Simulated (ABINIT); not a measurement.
# CaF2 (Fluorite): G0W0 in ABINIT against the k mesh, part 2 of 2

How does the gap of CaF2 (Fluorite) converge in the k mesh?

ABINIT 10.8.3; LDA and many-body steps on it, plane waves. Known limits of the many-body steps: not at the basis limit; coarse k mesh.

So far. Step 4 (Empty states on the mesh, 6×6×6 mesh, 32 bands): On this mesh the gap is 6.948 eV. Step 5 (Screening, 2×2×2 mesh, 28 bands, screening to 106.1 eV): Local fields lower ε∞ by 6 %. On a Γ-centred mesh this coarse the value itself is usually too large, while a short band sum pulls it down.

## (8) 4×4×4

The self-energy is evaluated for the states that the input lists, and the levels follow from it, in one-shot runs by the linearised quasiparticle equation.

This step: G0W0 on LDA, plane waves, norm-conserving pseudopotentials.

The input, run.abi:

```
acell 3*1.0 Angstrom
rprim 
  0.000000000000 2.731000000000 2.731000000000
  2.731000000000 0.000000000000 2.731000000000
  2.731000000000 2.731000000000 -0.000000000000
ntypat 2
znucl 20 9
natom 3
typat 1 2 2
xred 
  0.000000000000 0.000000000000 0.000000000000
  0.250000000000 0.250000000000 0.250000000000
  0.750000000000 0.750000000000 0.750000000000
pp_dirpath "pseudos"
pseudos "Ca.upf, F.upf"
ecut 36
ngkpt 4 4 4
nshiftk 1
shiftk 0 0 0
kptopt 1
chksymbreak 0
istwfk *1
occopt 1
irdwfk 1
optdriver 4
nband 28
gwcalctyp 0
ecutsigx 36
symsigma 1
nkptgw 2
kptgw 
  0.5000000000 0.5000000000 0.0000000000
  0.0000000000 0.0000000000 0.0000000000
bdgw 
  10 14
  10 15
ecuteps 3.9
irdscr 1
ppmodel 1
indata_prefix "in"
outdata_prefix "out"
tmpdata_prefix "tmp"
```

Run with:

```sh
> OMP_NUM_THREADS=1 mpirun -n 4 abinit run.abi > log
```

Numbers of over 12 decimals in the logs are rounded to 6 here.

The program printed:

```text
.Version 10.8.3 of ABINIT. v10.8.2 released Aug 2026.

 Symmetries : space group Fm -3 m (#225); Bravais cF (face-center cubic)
[... echo of the input left out ...]
== DATASET  1 ==================================================================
-   mpi_nproc: 4, omp_nthreads: 1 (-1 if OMP is not activated)

--- !DatasetInfo
iteration_state: {dtset: 1, }
dimensions: {natom: 3, nkpt: 8, mband: 28, nsppol: 1, nspinor: 1, nspden: 1, mpw: 2874, }
cutoff_energies: {ecut:  36.0, pawecutdg:  -1.0, }
electrons: {nelect:   2.40000000E+01, charge:   0.00000000E+00, occopt:   1.00000000E+00, tsmear:   1.00000000E-02, }

 SIGMA: Calculation of the GW corrections

 Based on a program developped by R.W. Godby, V. Olevano, G. Onida, and L. Reining.
 Incorporated in ABINIT by V. Olevano, G.-M. Rignanese, and M. Torrent.
.Using double precision arithmetic ; gwpc =  8

[... cell and pseudopotentials left out ...]
--------------------------------------------------------------------------------

 ==== K-mesh for the wavefunctions ====
 Number of points in the irreducible wedge :     8
[... list of points left out ...]
 Together with 48 symmetry operations and time-reversal symmetry
 yields    64 points in the full Brillouin Zone.

 ==== Q-mesh for screening function ====
 Number of points in the irreducible wedge :     8
[... list of points left out ...]
 Together with 48 symmetry operations and time-reversal symmetry
 yields    64 points in the full Brillouin Zone.

 vcoul_init : cutoff-mode = AUXILIARY_FUNCTION
 q-points for optical limit:   1
     1)      0.000010    0.000020    0.000030
 setmesh: FFT mesh size selected  =    40x   40x   40
          total number of points  =        64000

 Number of electrons calculated from density =   24.0000; Expected =   24.0000
[...]
number of omega for Sigma on real axis              0
 max omega for Sigma on real axis  [eV]           0.00
 zcut for avoiding poles [eV]                     0.10

 EPSILON^-1 parameters (SCR file):
 dimension of the eps^-1 matrix on file            113
 dimension of the eps^-1 matrix used               113
 number of plane-waves for wavefunctions          2741
 number of bands                                    28
 number of q-points in IBZ                           8
 number of frequencies                               2
 number of real frequencies                          1
 number of imag frequencies                          1

 matrix elements of self-energy operator (all in [eV])

 Perturbative Calculation

--- !SelfEnergy_ee
iteration_state: {dtset: 1, }
kpoint     : [   0.500,    0.500,    0.000, ]
spin       : 1
KS_gap     :    7.900
QP_gap     :   13.050
Delta_QP_KS:    5.150
data: !SigmaeeData |
     Band     E0 <VxcDFT>   SigX SigC(E0)      Z dSigC/dE  Sig(E)    E-E0       E
       10   0.379 -22.250 -29.925   5.338   0.802  -0.247 -24.124  -1.875  -1.496
       11   0.379 -22.250 -29.925   5.338   0.802  -0.247 -24.124  -1.875  -1.496
       12   0.748 -22.832 -30.578   5.409   0.803  -0.246 -24.707  -1.875  -1.127
[...]
--- !SelfEnergy_ee
iteration_state: {dtset: 1, }
kpoint     : [   0.000,    0.000,    0.000, ]
spin       : 1
KS_gap     :    7.206
QP_gap     :   11.238
Delta_QP_KS:    4.032
data: !SigmaeeData |
     Band     E0 <VxcDFT>   SigX SigC(E0)      Z dSigC/dE  Sig(E)    E-E0       E
[...]
14   9.815 -14.791  -7.132  -2.815   0.878  -0.139 -10.539   4.252  14.067
       15   9.815 -14.791  -7.132  -2.815   0.878  -0.139 -10.539   4.252  14.067

== END DATASET(S) ==============================================================
================================================================================

 -outvars: echo values of variables after computation  --------
           etotal      0.0000000000E+00
            nband          28
             nkpt           8
          spgroup         225
 [... the other variables as echoed above ...]

 Calculation completed.
```

The job ended after 3.3 s (4 MPI ranks of Arm Neoverse V1, shared host; peak memory 0.55 GiB; 13 s of CPU time).

This step gave:

```
G0W0 gap on the points computed              : 10.94 eV
starting gap on the mesh                     : 6.948 eV
k of the valence top                         : 0.5, 0.5, 0
k of the conduction bottom                   : 0, 0, 0
Z at the valence top                         : 0.803
Z at the conduction bottom                   : 0.892
least direct G0W0 gap on the computed points : 11.24 eV
```

The gap on the mesh goes from 6.95 eV to 10.94 eV, a correction of +3.99 eV.

## (9) Screening, 6×6×6 mesh, 28 bands, screening to 106.1 eV

This step: RPA screening on LDA, plane waves, norm-conserving pseudopotentials.

Edit run.abi of step 8 so:

```diff
@@ -16,3 +16,3 @@
 ecut 36
-ngkpt 4 4 4
+ngkpt 6 6 6
 nshiftk 1
@@ -24,17 +24,8 @@
 irdwfk 1
-optdriver 4
+optdriver 3
 nband 28
-gwcalctyp 0
-ecutsigx 36
-symsigma 1
-nkptgw 2
-kptgw 
-  0.5000000000 0.5000000000 0.0000000000
-  0.0000000000 0.0000000000 0.0000000000
-bdgw 
-  10 14
-  10 15
 ecuteps 3.9
-irdscr 1
-ppmodel 1
+inclvkb 2
+awtr 1
+symchi 1
 indata_prefix "in"
```

The program printed:

```text
.Version 10.8.3 of ABINIT. v10.8.2 released Aug 2026.

 Symmetries : space group Fm -3 m (#225); Bravais cF (face-center cubic)
[... echo of the input left out ...]
== DATASET  1 ==================================================================
-   mpi_nproc: 4, omp_nthreads: 1 (-1 if OMP is not activated)

--- !DatasetInfo
iteration_state: {dtset: 1, }
dimensions: {natom: 3, nkpt: 16, mband: 28, nsppol: 1, nspinor: 1, nspden: 1, mpw: 2874, }
cutoff_energies: {ecut:  36.0, pawecutdg:  -1.0, }
[...]
--------------------------------------------------------------------------------
[... chi0 elements left out ...]
 For q-point:  0.000010 0.000020 0.000030
  dielectric constant =   2.1853
  dielectric constant without local fields =   2.3352

  Average fulfillment of the sum rule on Im[epsilon] for q-point    1 :     21.45  [%]
[... wings left out ...]
  q-point number  2        q = ( 0.166667, 0.000000, 0.000000) [r.l.u.]
--------------------------------------------------------------------------------
[... chi0 elements left out ...]
  Average fulfillment of the sum rule on Im[epsilon] for q-point    2 :     44.71  [%]

 [... 14 further q-points ...]
```

Run time: 17 s. Hardware: 4 MPI ranks; peak memory 0.66 GiB.

This step gave:

```
ε∞ with local fields, on this mesh, along the program's q direction : 2.185
the same without local fields                                       : 2.335
plasma frequency                                                    : 28.50 eV
plane waves in the screening matrix                                 : 113
```

## (10) 6×6×6

This step: G0W0 on LDA, plane waves, norm-conserving pseudopotentials.

Edit run.abi of step 9 so:

```diff
@@ -24,8 +24,17 @@
 irdwfk 1
-optdriver 3
+optdriver 4
 nband 28
+gwcalctyp 0
+ecutsigx 36
+symsigma 1
+nkptgw 2
+kptgw 
+  0.5000000000 0.5000000000 0.0000000000
+  0.0000000000 0.0000000000 0.0000000000
+bdgw 
+  10 14
+  10 15
 ecuteps 3.9
-inclvkb 2
-awtr 1
-symchi 1
+irdscr 1
+ppmodel 1
 indata_prefix "in"
```

The program printed:

```text
.Version 10.8.3 of ABINIT. v10.8.2 released Aug 2026.

 Symmetries : space group Fm -3 m (#225); Bravais cF (face-center cubic)
[... echo of the input left out ...]
== DATASET  1 ==================================================================
-   mpi_nproc: 4, omp_nthreads: 1 (-1 if OMP is not activated)

--- !DatasetInfo
iteration_state: {dtset: 1, }
dimensions: {natom: 3, nkpt: 16, mband: 28, nsppol: 1, nspinor: 1, nspden: 1, mpw: 2874, }
cutoff_energies: {ecut:  36.0, pawecutdg:  -1.0, }
[...]
Band     E0 <VxcDFT>   SigX SigC(E0)      Z dSigC/dE  Sig(E)    E-E0       E
[...]
14   9.815 -14.791  -7.140  -2.839   0.878  -0.139 -10.565   4.226  14.041
       15   9.815 -14.791  -7.140  -2.839   0.878  -0.139 -10.565   4.226  14.041

== END DATASET(S) ==============================================================
================================================================================

 -outvars: echo values of variables after computation  --------
           etotal      0.0000000000E+00
            nband          28
             nkpt          16
          spgroup         225
 [... the other variables as echoed above ...]

 Calculation completed.
```

Wall time 4.4 s (4 MPI ranks); peak memory 0.67 GiB.

Numbers from this step:

```
G0W0 gap on the points computed              : 10.96 eV
starting gap on the mesh                     : 6.948 eV
k of the valence top                         : 0.5, 0.5, 0
k of the conduction bottom                   : 0, 0, 0
least direct G0W0 gap on the computed points : 11.25 eV
```

Against the run before, the gap moves by +0.018 eV.

## (11) The runs together

Times are wall times on 4 MPI ranks of Arm Neoverse V1, shared host, good to a factor of about two. A run's time includes the screening step that it read.

```csv
run,mesh,bands,screening cutoff (eV),DFT gap (eV),gap on the mesh (eV),direct (eV),ε∞ used,time
2×2×2,2×2×2,28,106.1,6.948,10.715,11.020,2.25,5.1 s
4×4×4,4×4×4,28,106.1,6.948,10.938,11.238,2.18,7.9 s
6×6×6,6×6×6,28,106.1,6.948,10.956,11.254,2.19,22 s
```

## (12) What came out

```yaml
2x2x2: 10.715 eV
4x4x4: 10.938 eV
6x6x6: 10.956 eV
known_limits: not at the basis limit; coarse k mesh
```

What this shows: The setting moved: k mesh. From 2×2×2 to 6×6×6 the gap moves by +0.24 eV, for 4.2 times the time. The last step still moves it by +0.018 eV. Bands and screening cutoff are coupled, so a series along one setting does not show full convergence. Bands and cutoff are finite, so the gap is not at the basis limit. The miss can reach some tenths of an eV and take either sign; the mesh is an error of its own. In the G0W0 runs levels were corrected at 2 k points alone, so a gap called «on the mesh» is the least over those, and an edge elsewhere would be missed. The 2×2×2 mesh is coarse for this cell, which bears on the long-range parts of exchange and screening.

[Paths, hosts, dates, memory and timing lines, banners, echoed tables and standing remarks are left out of the program output.]

[Logs are printed without paths, hosts, clocks, repeated set-up lines and the standing remarks that a program may print on its own settings, such as how far it seeks lower states.]

[Runs of the session that timed out or met a known fault of the program may be left out.]

[Hosts, paths, dates, database ids (printed as entryN), source tags and the programs' standing remarks are cut or masked in the printed files.]

[G0W0 gaps are taken among the corrected bands and points alone; a level outside them can change the order at an edge.]

[Where the unnamed code stands beside ABINIT at settings called matched, ABINIT's density can come from a denser mesh and the files from another edition; pairs whose starting gaps differed by over 0.03 eV were left out, so agreement reads better than it is.]
